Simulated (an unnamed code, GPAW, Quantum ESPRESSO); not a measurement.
# HgSe: valence-band photoemission, part 6 of 8

What would valence photoemission of HgSe look like, and what sets its shape? Spin–orbit coupling is left out of the bands throughout.

unnamed code, Quantum ESPRESSO 7.5 and GPAW 26.7.0; DFT, LDA, plane-wave PAW, default files, scalar-relativistic (the session's first sound run).

So far. Step 3 (Quantum ESPRESSO: self-consistent run): The run ends at a pressure of -0.21 GPa. Step 6 (Quantum ESPRESSO: bands): Of the bands kept, 1 crosses the Fermi level on this path.

## (7) The same cell in GPAW

This step: DFT, LDA, PAW datasets of GPAW, plane waves, scalar-relativistic (GPAW 26.7.0).

GPAW, with its own PAW datasets and plane waves, is a further check on the main run's cell.

The input, run.py:

```python
import json
import numpy as np
from ase import Atoms
from ase.parallel import paropen
from gpaw import GPAW, PW, FermiDirac, Mixer, MixerDif, setup_paths

atoms = Atoms(['Hg', 'Se'],
              cell=[[0.0, 3.039, 3.039], [3.039, 0.0, 3.039], [3.039, 3.039, 0.0]],
              scaled_positions=[[0.0, 0.0, 0.0], [0.75, 0.75, 0.75]],
              pbc=(True, True, True))
params = dict(mode=PW(420),
              xc='LDA',
              kpts={'size': (8, 8, 8), 'gamma': True},
              occupations=FermiDirac(0.02),
              nbands=-8,
              maxiter=200,
              txt='gs.txt')
atoms.calc = calc = GPAW(**params)
atoms.get_potential_energy()
ef = calc.get_fermi_level()
nk, ns = len(calc.get_ibz_k_points()), calc.get_number_of_spins()
out = dict(free=atoms.get_potential_energy(force_consistent=True), ef=ef, nel=calc.get_number_of_electrons(), cell=atoms.cell[:], frac=atoms.get_scaled_positions(wrap=False),
           eig=[[calc.get_eigenvalues(k, s) for k in range(nk)] for s in range(ns)], forces=atoms.get_forces(apply_constraint=False))
dense = calc.fixed_density(kpts={'size': (12, 12, 12), 'gamma': True}, txt='dos.txt')
out['eig_dense'] = [[dense.get_eigenvalues(k, s) for k in range(len(dense.get_ibz_k_points()))] for s in range(ns)]
dos = dense.dos(shift_fermi_level=False)
e = ef + np.arange(-30, 12, 0.05)
out['e'], out['dos'] = e - ef, dos.raw_dos(e, width=0.1)
kpts = [[0.0, 0.0, 0.0], [-0.033333, -0.033333, 0.0], [-0.066667, -0.066667, 0.0], [-0.1, -0.1, 0.0], ..., [-0.5, -0.5, 0.0]]  # list cut here
bands = calc.fixed_density(kpts=kpts, symmetry='off', txt='bands.txt', convergence={'bands': -2})
out['band_e'] = [[bands.get_eigenvalues(k, s) for k in range(len(kpts))] for s in range(ns)]
with paropen('out.json', 'w') as f:
    json.dump(out, f, default=lambda a: a.tolist())
```

Started as:

```
> OMP_NUM_THREADS=1 mpirun -n 4 gpaw python run.py > run.log
```

What it wrote:

```text
__  _  _
 | _ |_)|_||  |
 |__||  | ||/\| - 26.7.0

units:  Angstrom and eV
cores:  4
OpenMP: True

Versions:

Paths:

Git-hashes:

OMP_NUM_THREADS: 1

Environment variables:
  GPAW_CPUPY:          False
  GPAW_DEBUG:          False
  GPAW_MPI_BACKEND:    cgpaw
  GPAW_MPI_OPTIONS:    None
  GPAW_NO_C_EXTENSION: False
  GPAW_NO_GPU_MPI:     False
  GPAW_TRACE:          False
  GPAW_USE_GPUS:       False

Input parameters:
  mode=PW(ecut=420.0),
  kpts=MonkhorstPack(size=(8, 8, 8), gamma=True),
  maxiter=200,
  nbands=-8,
  occupations=Occupations(name='fermi-dirac', width=0.02, fixmagmom=False),
  xc=XC(name='LDA')

Diagonalizing LCAO Hamiltonian
Converting LCAO to pw mode

                     Se

       Hg

Atoms  # Å, Bohr magnetons
|   | symbol |        x |        y |        z |    initial magnetic moments |
|---|--------|----------|----------|----------|-----------------------------|
| 0 |     Hg | 0.000000 | 0.000000 | 0.000000 | ( 0.0000,  0.0000,  0.0000) |
| 1 |     Se | 4.558500 | 4.558500 | 4.558500 | ( 0.0000,  0.0000,  0.0000) |

Unit cell  # Å
| periodic |        x |        y |        z |  lengths |    angles |
|----------|----------|----------|----------|----------|-----------|
|      yes | 0.000000 | 3.039000 | 3.039000 | 4.297795 | 60.000000 |
|      yes | 3.039000 | 0.000000 | 3.039000 | 4.297795 | 60.000000 |
|      yes | 3.039000 | 3.039000 | 0.000000 | 4.297795 | 60.000000 |

Number of symmetries: 24
Symmetry operations  # r_c * U_cc + t_c -> r_c
|    | kind |            matrix            |
|----|------|------------------------------|
|  0 |  E   |  1, 0, 0,  0, 1, 0,  0, 0, 1 |
|  1 |  σ   |  1, 0, 0,  0, 0, 1,  0, 1, 0 |
|  2 |  σ   |  1, 0,-1,  0, 1,-1,  0, 0,-1 |
|  3 |  C3  |  1, 0,-1,  0, 0,-1,  0, 1,-1 |
|  4 |  C3  |  1,-1, 0,  0,-1, 1,  0,-1, 0 |
|  5 |  σ   |  1,-1, 0,  0,-1, 0,  0,-1, 1 |
|  6 |  σ   |  0, 1, 0,  1, 0, 0,  0, 0, 1 |
|  7 |  C3  |  0, 1, 0,  0, 0, 1,  1, 0, 0 |
|  8 |  C2  |  0, 1,-1,  1, 0,-1,  0, 0,-1 |
|  9 |  S4  |  0, 1,-1,  0, 0,-1,  1, 0,-1 |
| 10 |  C3  |  0, 0, 1,  1, 0, 0,  0, 1, 0 |
| 11 |  σ   |  0, 0, 1,  0, 1, 0,  1, 0, 0 |
| 12 |  S4  |  0, 0,-1,  1, 0,-1,  0, 1,-1 |
| 13 |  C3  |  0, 0,-1,  0, 1,-1,  1, 0,-1 |
| 14 |  S4  |  0,-1, 1,  1,-1, 0,  0,-1, 0 |
| 15 |  C2  |  0,-1, 1,  0,-1, 0,  1,-1, 0 |
| 16 |  C3  |  0,-1, 0,  1,-1, 0,  0,-1, 1 |
| 17 |  S4  |  0,-1, 0,  0,-1, 1,  1,-1, 0 |
| 18 |  S4  | -1, 1, 0, -1, 0, 1, -1, 0, 0 |
| 19 |  C3  | -1, 1, 0, -1, 0, 0, -1, 0, 1 |
| 20 |  C3  | -1, 0, 1, -1, 1, 0, -1, 0, 0 |
| 21 |  S4  | -1, 0, 1, -1, 0, 0, -1, 1, 0 |
| 22 |  σ   | -1, 0, 0, -1, 1, 0, -1, 0, 1 |
| 23 |  C2  | -1, 0, 0, -1, 0, 1, -1, 1, 0 |

BZ-sampling:
  Number of BZ points: 512
  Number of IBZ points: 29

  Monkhorst-Pack size: [8, 8, 8]
  Monkhorst-Pack shift: [0.0625, 0.0625, 0.0625]

K-points  # in reciprocal-cell coordinates
|     |                                coordinates |     weight |
|-----|--------------------------------------------|------------|
|   0 | (  0.00000000,   0.00000000,   0.00000000) | 0.00195312 |
|   1 | (  0.12500000,   0.12500000,   0.00000000) | 0.01171875 |
|   2 | (  0.12500000,   0.12500000,   0.12500000) | 0.01562500 |
|   3 | (  0.25000000,   0.12500000,   0.12500000) | 0.02343750 |
|   4 | (  0.25000000,   0.25000000,   0.00000000) | 0.01171875 |
|   5 | (  0.25000000,   0.25000000,   0.12500000) | 0.04687500 |
|   6 | (  0.25000000,   0.25000000,   0.25000000) | 0.01562500 |
|   7 | (  0.37500000,   0.25000000,  -0.37500000) | 0.04687500 |
|   8 | (  0.37500000,   0.25000000,   0.12500000) | 0.04687500 |
|   9 | (  0.37500000,   0.25000000,   0.25000000) | 0.04687500 |
| ... |                                            |            |
|  28 | (  0.50000000,   0.50000000,   0.50000000) | 0.00781250 |

Plane wave coefficients: 1121
Cutoff: 420.0 eV

Spin-components: 1 (collinear spins)
Bands:           20
Projectors:      11
Spin-degeneracy: 2
Datatype:        complex128

  Storage: CPU
  Wave functions: 9_901_760 bytes (2_475_440 per core)
  Projectors: 10_891_936 bytes (2_722_984 per core)

Parallelization:
  kpt:    4
  domain: 1
  band:   1

Density:
  Valence electrons: 24.0
  Components: 1
  Grid points: [21 21 21]
  Charge: 0.0  # |e|

Potential:
  Grid points: [21 21 21]

species:
  Hg:
    name:    Mercury
    Z:       80.0
    valence: 18
    core:    62
    charge:  0.0  # [|e|]
    file:    Hg.LDA.gz
    compensation charges:
      type: gauss
      rc: 0.41  # [Å]
      lmax: 2
    cutoffs:
      filter: 2.17  # [Å]
      core: 2.06  # [Å]
    projectors
    | kind |    occ | energy [eV] | rcut [Å] |
    |------|--------|-------------|----------|
    |   6s |  2.000 |      -7.094 |    1.307 |
    |   5p |  6.000 |     -66.817 |    1.291 |
    |   6p |  0.000 |      -1.195 |    1.291 |
    |   5d | 10.000 |     -10.099 |    1.302 |
    |    s |        |      20.118 |    1.307 |
    |    d |        |      17.112 |    1.302 |

    Using partial waves for Hg as LCAO basis

  Se:
    name:    Selenium
    Z:       34.0
    valence: 6
    core:    28
    charge:  0.0  # [|e|]
    file:    Se.LDA.gz
    compensation charges:
      type: gauss
      rc: 0.27  # [Å]
      lmax: 2
    cutoffs:
      filter: 1.77  # [Å]
      core: 2.67  # [Å]
    projectors
    | kind |    occ | energy [eV] | rcut [Å] |
    |------|--------|-------------|----------|
    |   4s |  2.000 |     -17.472 |    0.847 |
    |   4p |  4.000 |      -6.656 |    1.005 |
    |    s |        |       9.739 |    0.847 |
    |    p |        |      20.555 |    1.005 |
    |    d |        |       0.000 |    0.847 |

    Using partial waves for Se as LCAO basis

Reference energy: -598882.134720  # eV

eigensolver:
  PPCG
  Converge bands: occupied
  niter=2

density mixing:
  MSR1-Mixer
  Pratt-step length: 0.05
  Maximum mixing coefficient: 0.75
  Old densities: 10
  SVD Regularization: 0.005
  Good broyden scale: 1.0
  Trust region scale: 1.0
  Backstep threshold: 4.0
  History deletion threshold: 6.0
  Fourier metric: weight=20.0, sigma=0.015

occupation numbers:
  Fermi-Dirac:
    width: 0.0200  # eV

poisson solver:
  ecut: 3360.0  # eV

xc functional:
  name: None

convergence criteria:
- Maximum [total energy] change in last 3 cyles: 0.0005 eV / valence electron
- Maximum integral of absolute [dens]ity change: 0.0001 electrons / valence electron
- Maximum integral of absolute [eigenst]ate change: 4e-08 eV^2 / valence electron
maximum number of iterations: 200

SCF iterations
|iter     |      energy | eigst |  dens |
|---------|-------------|-------|-------|
|iter:   1|   -6.473181 | -0.23 |       |
|iter:   2|   -6.414801 | -2.31 | -1.40 |
|iter:   3|   -6.252571 | -2.12 | -1.44 |
|iter:   4|   -6.259974 | -2.88 | -1.91 |
|iter:   5|   -6.262937c| -3.51 | -2.30 |
|iter:   6|   -6.263060c| -5.24 | -3.37 |
|iter:   7|   -6.263074c| -5.74 | -3.75 |
|iter:   8|   -6.263074c| -7.36 | -4.52c|
|iter:   9|   -6.263075c| -7.86c| -5.15c|

Converged in 9 steps
Energy contributions relative to reference atoms: (reference = -598882.134720)

Energy contributions:
  Kinetic:          29.114726
  Coulomb:         -23.974867
  Zero:             -2.249132
  External:          0.000000
  Xc:               -9.153726
  Entropy:          -0.000151
  Spinorbit:         0.000000
  ----------------------------
  Free energy:      -6.263150
  Extrapolated:     -6.263075

dipole moment: (-17.587040, -17.587040, -17.587040)  # |e|*Ang

Fermi level: 4.158
Eigenvalues  # (at kpt = [0.000, 0.000, 0.000])
| band index |      eig [eV] | occ [0-2] |
|------------|---------------|-----------|
|          0 |       -58.940 |     2.000 |
|        ... |               |           |
|          5 |        -3.140 |     2.000 |
|          6 |        -3.140 |     2.000 |
|          7 |        -2.413 |     2.000 |
|          8 |        -2.413 |     2.000 |
|          9 |         3.093 |     2.000 |
|         10 |         4.144 |     1.335 |
|         11 |         4.144 |     1.335 |
|         12 |         4.144 |     1.335 |
|         13 |         9.550 |     0.000 |
|         14 |         9.550 |     0.000 |
|         15 |         9.550 |     0.000 |
|         16 |        12.463 |     0.000 |
|         17 |        15.489 |     0.000 |
|         18 |        15.489 |     0.000 |
|         19 |        15.811 |     0.000 |

No gap
No difference between direct/indirect transitions

Forces  # eV/Ang
|        x |        y |       z |
|----------|----------|---------|
| -0.00000 |  0.00000 | 0.00000 |  # Hg   0
| -0.00000 | -0.00000 | 0.00000 |  # Se   1

  Forces:  0.016  #

Max RSS: 226.566  # MiB
```

This step gave:

```
free energy            : -6.263 eV
Fermi energy           : 4.158 eV
DOS at the Fermi level : 0.086 states/eV/cell
```

The electronic bands at the labelled points (eV, zero at the Fermi level; # counts the bands kept):

| point | #5 | #6 | #7 | #8 | #9 | #10 | #11 | #12 |
| --- | --- | --- | --- | --- | --- | --- | --- | --- |
| Γ | -6.57 | -1.06 | -0.01 | -0.01 | -0.01 | 5.39 | 5.39 | 5.39 |
| 0.53 of the way | -6.51 | -3.42 | -1.41 | -1.41 | 2.34 | 3.33 | 7.33 | 7.33 |
| X | -6.20 | -5.14 | -2.35 | -2.35 | 2.74 | 2.79 | 8.22 | 9.71 |
| 0.53 of the way | -6.12 | -5.21 | -2.64 | -2.22 | 2.80 | 3.37 | 7.96 | 9.01 |
| U | -6.03 | -5.30 | -2.97 | -1.93 | 2.86 | 4.35 | 7.72 | 8.12 |
| jump to K | -6.03 | -5.30 | -2.97 | -1.93 | 2.86 | 4.35 | 7.72 | 8.12 |
| 0.53 of the way | -6.53 | -3.46 | -1.56 | -0.50 | 1.75 | 4.93 | 5.92 | 6.10 |
| Γ | -6.57 | -1.06 | -0.01 | -0.01 | -0.01 | 5.39 | 5.39 | 5.39 |
| 0.47 of the way | -6.57 | -3.13 | -0.49 | -0.49 | 0.95 | 5.11 | 5.96 | 5.96 |
| L | -6.24 | -5.57 | -1.00 | -1.00 | 1.02 | 6.16 | 6.16 | 6.76 |
| 0.53 of the way | -6.15 | -5.30 | -2.52 | -1.61 | 2.73 | 5.08 | 6.11 | 7.77 |
| W | -5.95 | -5.33 | -2.81 | -2.49 | 3.62 | 4.96 | 5.92 | 7.25 |
| 0.47 of the way | -6.05 | -5.25 | -2.61 | -2.43 | 3.19 | 3.62 | 7.71 | 7.73 |
| X | -6.20 | -5.14 | -2.35 | -2.35 | 2.74 | 2.79 | 8.22 | 9.71 |

The DOS has structure finer than the step of the table below, so its rows give means over 0.5 eV, whole bins alone (the curve runs from -14.7 to 7.9 eV). Peaks (eV: height): -13.00: 5.93, -7.10: 15.4, -6.60: 13.8, -5.20: 2.51, -1.90: 2.28, 6.10: 2.86.

The DOS by E, zero at the Fermi level; means over each step:

| E (eV) | DOS (states/eV/cell) |
| --- | --- |
| -14.0 | 1.0e-4 |
| -13.5 | 0.528 |
| -13.0 | 3.42 |
| -12.5 | 0.0562 |
| -12.0 | 0 |
| -11.5 | 0 |
| -11.0 | 0 |
| -10.5 | 0 |
| -10.0 | 0 |
| -9.5 | 0 |
| -9.0 | 0 |
| -8.5 | 0 |
| -8.0 | 0 |
| -7.5 | 0.932 |
| -7.0 | 9.42 |
| -6.5 | 8.35 |
| -6.0 | 1.30 |
| -5.5 | 0.677 |
| -5.0 | 1.51 |
| -4.5 | 0.675 |
| -4.0 | 0.445 |
| -3.5 | 0.308 |
| -3.0 | 0.840 |
| -2.5 | 1.64 |
| -2.0 | 1.92 |
| -1.5 | 1.79 |
| -1.0 | 1.43 |
| -0.5 | 0.647 |
| 0.0 | 0.128 |
| 0.5 | 0.0547 |
| 1.0 | 0.219 |
| 1.5 | 0.513 |
| 2.0 | 0.769 |
| 2.5 | 1.05 |
| 3.0 | 1.35 |
| 3.5 | 0.564 |
| 4.0 | 0.542 |
| 4.5 | 0.877 |
| 5.0 | 1.32 |
| 5.5 | 0.977 |
| 6.0 | 2.21 |
| 6.5 | 1.88 |
| 7.0 | 1.04 |
| 7.5 | 1.24 |

(Part 6 of 8 ends here.)

[Logs are printed without paths, hosts, clocks, repeated set-up lines and the standing remarks that a program may print on its own settings, such as how far it seeks lower states.]

[Hosts, paths, dates, database ids (printed as entryN), source tags and the programs' standing remarks are cut or masked in the printed files.]

[Maps of the electrostatic potential energy from the unnamed code leave out the sawtooth potential of an applied field or a dipole correction, so their vacuum need not be flat; work functions include it.]

[Peak lists hold at most the 14 tallest peaks of each spectrum; further lines can be left out.]
